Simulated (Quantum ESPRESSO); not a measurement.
# HoCd: parallel and opposed starts, part 2 of 2

Wanted: the moments of HoCd and the energy of each order that was tried.

Quantum ESPRESSO 7.5; PBE with U = 7.5 eV on Ho f (atomic projectors); plane waves with SSSP 1.3 efficiency PBE potentials, no spin-orbit coupling.

So far, absolute magnetization (μB): step 2 (start 1: ferro +) 3.91.

## 5. Run 4 (antiferro q=(1/2,1/2,1/2) +−)

The cell is doubled to 4 atoms to hold this order.

File pw.in:

```
&CONTROL
  calculation = 'scf'
  prefix = 'pwscf'
  outdir = './tmp'
  pseudo_dir = './pseudo'
  disk_io = 'nowf'
/
&SYSTEM
  ibrav = 0
  nat = 4
  ntyp = 3
  ecutwfc = 60
  ecutrho = 480
  nbnd = 43
  occupations = 'smearing'
  smearing = 'fd'
  degauss = 0.00367493
  nspin = 2
  starting_magnetization(1) = 0.1905
  starting_magnetization(2) = -0.1905
  starting_magnetization(3) = 0
/
&ELECTRONS
  conv_thr = 8d-09
  electron_maxstep = 150
  mixing_beta = 0.3
/
ATOMIC_SPECIES
Ho1   164.9303 Ho.paw.z_21.atompaw.wentzcovitch.v1.2.upf
Ho2   164.9303 Ho.paw.z_21.atompaw.wentzcovitch.v1.2.upf
Cd    112.4140 Cd.pbe-dn-rrkjus_psl.0.3.1.UPF
CELL_PARAMETERS bohr
  14.0025854238    0.0000000000    0.0000000000
   7.0012927119    7.0012927119    0.0000000000
   7.0012927119    0.0000000000    7.0012927119
ATOMIC_POSITIONS crystal
Ho1     0.7500000000    0.5000000000    0.5000000000
Ho2     0.2500000000    0.5000000000    0.5000000000
Cd      0.0000000000    0.0000000000    0.0000000000
Cd      0.5000000000    0.0000000000    0.0000000000
K_POINTS automatic
4 8 8 0 0 0
HUBBARD {atomic}
U Ho1-4f 7.5000
U Ho2-4f 7.5000
```

On the command line:

```
> OMP_NUM_THREADS=1 mpirun -n 4 pw.x -nk 4 -in pw.in > pw.out
```

Log:

```text
     [... lines left out ...]
Program PWSCF v.7.5 starts
     [... lines left out ...]
     number of atoms/cell      =            4
     [... lines left out ...]
     number of electrons       =        66.00
     number of Kohn-Sham states=           43
     kinetic-energy cutoff     =      60.0000  Ry
     charge density cutoff     =     480.0000  Ry
     scf convergence threshold =      8.0E-09
     [... lines left out ...]
     48 Sym. Ops., with inversion, found (24 have fractional translation)
     [... lines left out ...]
     number of k points=    19  Fermi-Dirac smearing, width (Ry)=  0.0037
     [... lines left out ...]
     iteration # 60     ecut=    60.00 Ry     beta= 0.30
     [... lines left out ...]
     Magnetic moment per site  (integrated on atomic sphere of radius R)
     atom   1 (R=0.179)  charge= 18.9409  magn=  4.1005
     atom   2 (R=0.179)  charge= 18.9406  magn= -4.0934
     atom   3 (R=0.179)  charge= 11.0982  magn=  0.0005
     atom   4 (R=0.179)  charge= 11.0982  magn=  0.0005
     [... lines left out ...]
     Tr[ns(  1)] (up, down, total) =   7.00274  3.00461 10.00735
     [... lines left out ...]
     Tr[ns(  2)] (up, down, total) =   3.00460  7.00274 10.00734
     [... lines left out ...]
     the Fermi energy is    12.8827 ev
!    total energy              =   -1903.71259495 Ry
     estimated scf accuracy    <          6.9E-09 Ry
     smearing contrib. (-TS)   =      -0.00289651 Ry
     [... lines left out ...]
     total magnetization       =     0.02 Bohr mag/cell
     absolute magnetization    =     8.32 Bohr mag/cell
     convergence has been achieved in  60 iterations
```

Wall time 6.7 min (4 MPI ranks of Intel Xeon 6975P-C (Granite Rapids), shared host); peak memory 1.9 GiB; 27 min of CPU time.

Read from the output:

| Item | Value |
| --- | --- |
| smearing term TS | 0.03941 eV |
| magnetization | 0.016 μB |
| absolute magnetization | 8.324 μB |
| final state | antiferromagnetic |
| largest moment | 4.100 μB |

## 6. Run 5 (no spin polarisation)

File pw.in:

```
&CONTROL
  calculation = 'scf'
  prefix = 'pwscf'
  outdir = './tmp'
  pseudo_dir = './pseudo'
  disk_io = 'nowf'
/
&SYSTEM
  ibrav = 0
  nat = 2
  ntyp = 2
  ecutwfc = 60
  ecutrho = 480
  nbnd = 24
  occupations = 'smearing'
  smearing = 'fd'
  degauss = 0.00367493
/
&ELECTRONS
  conv_thr = 4d-09
  electron_maxstep = 150
  mixing_beta = 0.3
/
ATOMIC_SPECIES
Ho    164.9303 Ho.paw.z_21.atompaw.wentzcovitch.v1.2.upf
Cd    112.4140 Cd.pbe-dn-rrkjus_psl.0.3.1.UPF
CELL_PARAMETERS bohr
   7.0012927119    0.0000000000    0.0000000000
   0.0000000000    7.0012927119    0.0000000000
   0.0000000000    0.0000000000    7.0012927119
ATOMIC_POSITIONS crystal
Ho      0.5000000000    0.5000000000    0.5000000000
Cd      0.0000000000    0.0000000000    0.0000000000
K_POINTS automatic
8 8 8 0 0 0
HUBBARD {atomic}
U Ho-4f 7.5000
```

Log:

```text
     [... lines left out ...]
Program PWSCF v.7.5 starts
     [... lines left out ...]
     number of atoms/cell      =            2
     [... lines left out ...]
     number of electrons       =        33.00
     number of Kohn-Sham states=           24
     kinetic-energy cutoff     =      60.0000  Ry
     charge density cutoff     =     480.0000  Ry
     scf convergence threshold =      4.0E-09
     [... lines left out ...]
     48 Sym. Ops., with inversion, found
     [... lines left out ...]
     number of k points=    35  Fermi-Dirac smearing, width (Ry)=  0.0037
     [... lines left out ...]
     iteration # 61     ecut=    60.00 Ry     beta= 0.30
     [... lines left out ...]
     Tr[ns(  1)] =  10.95595
     [... lines left out ...]
     the Fermi energy is    12.4451 ev
!    total energy              =    -951.40324287 Ry
     estimated scf accuracy    <          2.7E-10 Ry
     smearing contrib. (-TS)   =      -0.00800441 Ry
     [... lines left out ...]
     convergence has been achieved in  61 iterations
```

Run time: 71 s. Hardware: 4 MPI ranks; peak memory 0.9 GiB; 4.7 min of CPU time.

Read from the output:

* smearing term TS: 0.1089 eV
* final state: non-magnetic (no spin polarisation)

## 7. An input with a fault

One input was spoiled on purpose, to see how the program answers.

File pw.in:

```
&CONTROL
  calculation = 'scf'
  prefix = 'pwscf'
  outdir = './tmp'
  pseudo_dir = './pseudo'
  disk_io = 'nowf'
/
&SYSTEM
  ibrav = 0
  nat = 2
  ntyp = 2
  ecutwfc = 60
  ecutrho = 480
  nbnd = 26
  occupations = 'smearing'
  smearing = 'fd'
  degauss = 0.00367493
  nspin = 2
  tot_magnetization = 400
  starting_magnetization(1) = 0.1905
  starting_magnetization(2) = 0
/
&ELECTRONS
  conv_thr = 4d-09
  electron_maxstep = 50
  mixing_beta = 0.3
/
ATOMIC_SPECIES
Ho    164.9303 Ho.paw.z_21.atompaw.wentzcovitch.v1.2.upf
Cd    112.4140 Cd.pbe-dn-rrkjus_psl.0.3.1.UPF
CELL_PARAMETERS angstrom
   3.7049245500    0.0000000000    0.0000000000
   0.0000000000    3.7049245500    0.0000000000
   0.0000000000    0.0000000000    3.7049245500
ATOMIC_POSITIONS crystal
Ho      0.5000000000    0.5000000000    0.5000000000
Cd      0.0000000000    0.0000000000    0.0000000000
K_POINTS automatic
8 8 8 0 0 0
HUBBARD {atomic}
U Ho-4f 7.5000
```

Log:

```text
     [... lines left out ...]
Program PWSCF v.7.5 starts
     [... lines left out ...]
     Error in routine setup (1):
     too few spin up bands
 %%%%%%%%%%%%%%%%%%%%%%%%%%%%%%%%%%%%%%%%%%%%%%%%%%%%%%%%%%%%%%%%%%%%%%%%%%%%%%
     stopping ...
```

Run time: 0.76 s. Hardware: 4 MPI ranks; peak memory 0.05 GiB.

The program refused the input before any cycle.

The program's message: “setup (1): too few spin up bands”

The fault put into the input: tot_magnetization larger than the electron count.

## 8. Energies of the orders

An order is kept where moments of 0.15 μB or more survive with the typed signs; meshes match where a doubled cell samples the same k points as the first cell.

Orders:

```tsv
start	final state	typed order kept	energy over the lowest (meV a seeded atom)	largest site moment (μB)	net moment (μB a cell of the first run)	mesh matched	CPU time (s)
ferro +	ferromagnetic	yes	688.1	3.842	3.896	yes	426.3
antiferro q=(0,1/2,1/2) +-	antiferromagnetic	yes	348.7	3.069	0	yes	2182
antiferro q=(1/2,1/2,1/2) +-	antiferromagnetic	yes	0	4.1	0.007788	yes	1595
no spin polarisation	non-magnetic	-	6164	0	0	yes	282.6
```

## 9. Fillings of the first corrected shells

```tsv
start	type	spin	occupation numbers
ferro +	Ho	up	1.000 1.000 1.000 1.000 1.000 1.000 1.000
ferro +	Ho	down	0.002 0.002 0.002 0.223 0.999 0.999 0.999
antiferro q=(0,1/2,1/2) +-	Ho1	up	0.992 0.993 0.993 0.993 0.996 0.996 0.996
antiferro q=(0,1/2,1/2) +-	Ho1	down	0.001 0.001 0.001 0.982 0.982 0.982 0.983
antiferro q=(0,1/2,1/2) +-	Ho2	up	0.001 0.001 0.001 0.982 0.982 0.982 0.983
antiferro q=(0,1/2,1/2) +-	Ho2	down	0.992 0.993 0.993 0.993 0.996 0.996 0.996
antiferro q=(1/2,1/2,1/2) +-	Ho1	up	1.000 1.000 1.000 1.000 1.000 1.000 1.000
antiferro q=(1/2,1/2,1/2) +-	Ho1	down	0.001 0.001 0.001 0.001 1.000 1.000 1.000
antiferro q=(1/2,1/2,1/2) +-	Ho2	up	0.001 0.001 0.001 0.001 1.000 1.000 1.000
antiferro q=(1/2,1/2,1/2) +-	Ho2	down	1.000 1.000 1.000 1.000 1.000 1.000 1.000
```

## 10. Summary of results

```
moments, largest by run                         : 3.84, 3.07, 4.10, 0 μB
spread of the energies of the runs with moments : 688 meV a seeded atom
```

In words: Under a U these runs seem to end in unlike orbital states: the fillings of their corrected shells differ, or their energies lie too far apart for exchange alone. The differences are then no exchange energies, and the ranking says little of the magnetic order. Seeding all runs from one set of occupation matrices is the usual remedy. Open 4f shells have many stationary orbital fillings, so the state need not be the lowest, and spin-only moments miss the orbital part.

[Logs and program files are shortened in this print: banners, set-up blocks, solver, clock and traceback lines can be left out without a mark of their own.]

[Logs are printed without paths, hosts, clocks, repeated set-up lines and the standing remarks that a program may print on its own settings, such as how far it seeks lower states.]

[Hosts, paths, dates, database ids (printed as entryN), source tags and the programs' standing remarks are cut or masked in the printed files.]

[Where a cell is said to come from a database of computed structures, the database is the Materials Project.]
